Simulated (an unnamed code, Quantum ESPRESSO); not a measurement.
## Ta: heat capacity C_V against temperature, fitted and tested on a withheld row

System: Ta, 1 Ta in the cell, space group Im-3m. Cell as run: a = 2.872, b = 2.872, c = 2.872 Å, angles 109.5, 109.5, 109.5°, 1 atoms.

Method: DFT PBE, scalar-relativistic, plane waves, PseudoDojo norm-conserving pseudopotentials (Quantum ESPRESSO 7.5). Settings shared by all rows: cutoff 50 Ry, 16×16×16 k-mesh, Marzari-Vanderbilt occupations, smearing width 0.02 Ry, 4×4×4 q-mesh, acoustic sum rule “crystal”, DOS mesh 19×19×19. λ is 1.1 by Gaussian broadening on the dense mesh and 0.98 by the unnamed code's sums without a broadening; neither is converged in the meshes. These are harmonic frequencies at zero temperature: anharmonic shifts and linewidths and thermal expansion are left out. Spin-orbit coupling is left out, which can matter for the heavy elements here. The relaxation ran at 50 Ry, under the 58 Ry recommended for these files; the stress of so short a basis can leave the cell about one per cent too small. The cutoff lies under the value recommended for these files.

Harmonic thermodynamic functions per atom, summed over the density of states scaled to three modes an atom; melting is ignored.

Results; the value marked ? is withheld:

```tsv
temperature (K)	heat capacity C_V (J/mol-atom/K)
0	0.00
50	12.00
100	20.25
200	23.63
300	24.35
400	24.61
500	?
600	24.79
700	24.83
800	24.86
900	24.88
1000	24.89
```

Q: Choose a law, fit it, and give the withheld heat capacity C_V (temperature = 500 K).

**Law.** At high temperature the harmonic heat capacity approaches 3R as C_V = 3R (1 − Θ²/20T² + b/T⁴), a parabola in 1/T², with Θ the second-moment Debye temperature. Only rows above 0.85 × 3R are used. In symbols, C_V = c0 + c1 w + c2 w², w = 10⁴/T², with heat capacity C_V in J/mol-atom/K.

**Fit.** Least squares on 8 rows gives c0 = 24.9434, c1 = -5.4069 and c2 = 0.61491.

```tsv
temperature (K)	w	computed	fit	computed − fit
200	0.25	23.63	23.630	0.000
300	0.11111	24.35	24.350	0.000
400	0.0625	24.61	24.608	0.002
600	0.027778	24.79	24.794	-0.004
700	0.020408	24.83	24.833	-0.003
800	0.015625	24.86	24.859	0.001
900	0.012346	24.88	24.877	0.003
1000	0.01	24.89	24.889	0.001
```

The intercept, 24.94, stands against 3R = 24.94 J/(mol K). From the linear term, Θ = √(−20 × 10⁴ c1 / c0) = 208 K.

**Prediction.** At temperature = 500 K, w = 0.04, so the law predicts 24.728 J/mol-atom/K. The computed value is 24.73 J/mol-atom/K, within one unit of its last digit of the prediction. The row lies between fitted rows, so this is an interpolation. The miss is of the size of the rounding of the printed values.

Measured cost of this study's runs, whether or not they are used above (PBE, Ta, 1 atom, k-mesh 16×16×16, cutoff 50 Ry, q-mesh 4×4×4), on shared hosts:

| program | run | hardware | wall time |
| --- | --- | --- | --- |
| Quantum ESPRESSO's ph.x | phonons by linear response | 8 MPI ranks of Intel Xeon at 2.70GHz | 19 min |
| Quantum ESPRESSO's matdyn.x | phonon density of states, Eliashberg function | 1 thread of Intel Xeon at 2.70GHz | 36 s |

Each time is that of one step. Some steps read the files of earlier runs, which need not all be listed here.

[Host names and launcher messages were left out of these logs when they were recorded.]

[Logs are printed without paths, hosts, clocks, repeated set-up lines and the standing remarks that a program may print on its own settings, such as how far it seeks lower states.]

[Hosts, paths, dates, database ids (printed as entryN), source tags and the programs' standing remarks are cut or masked in the printed files.]
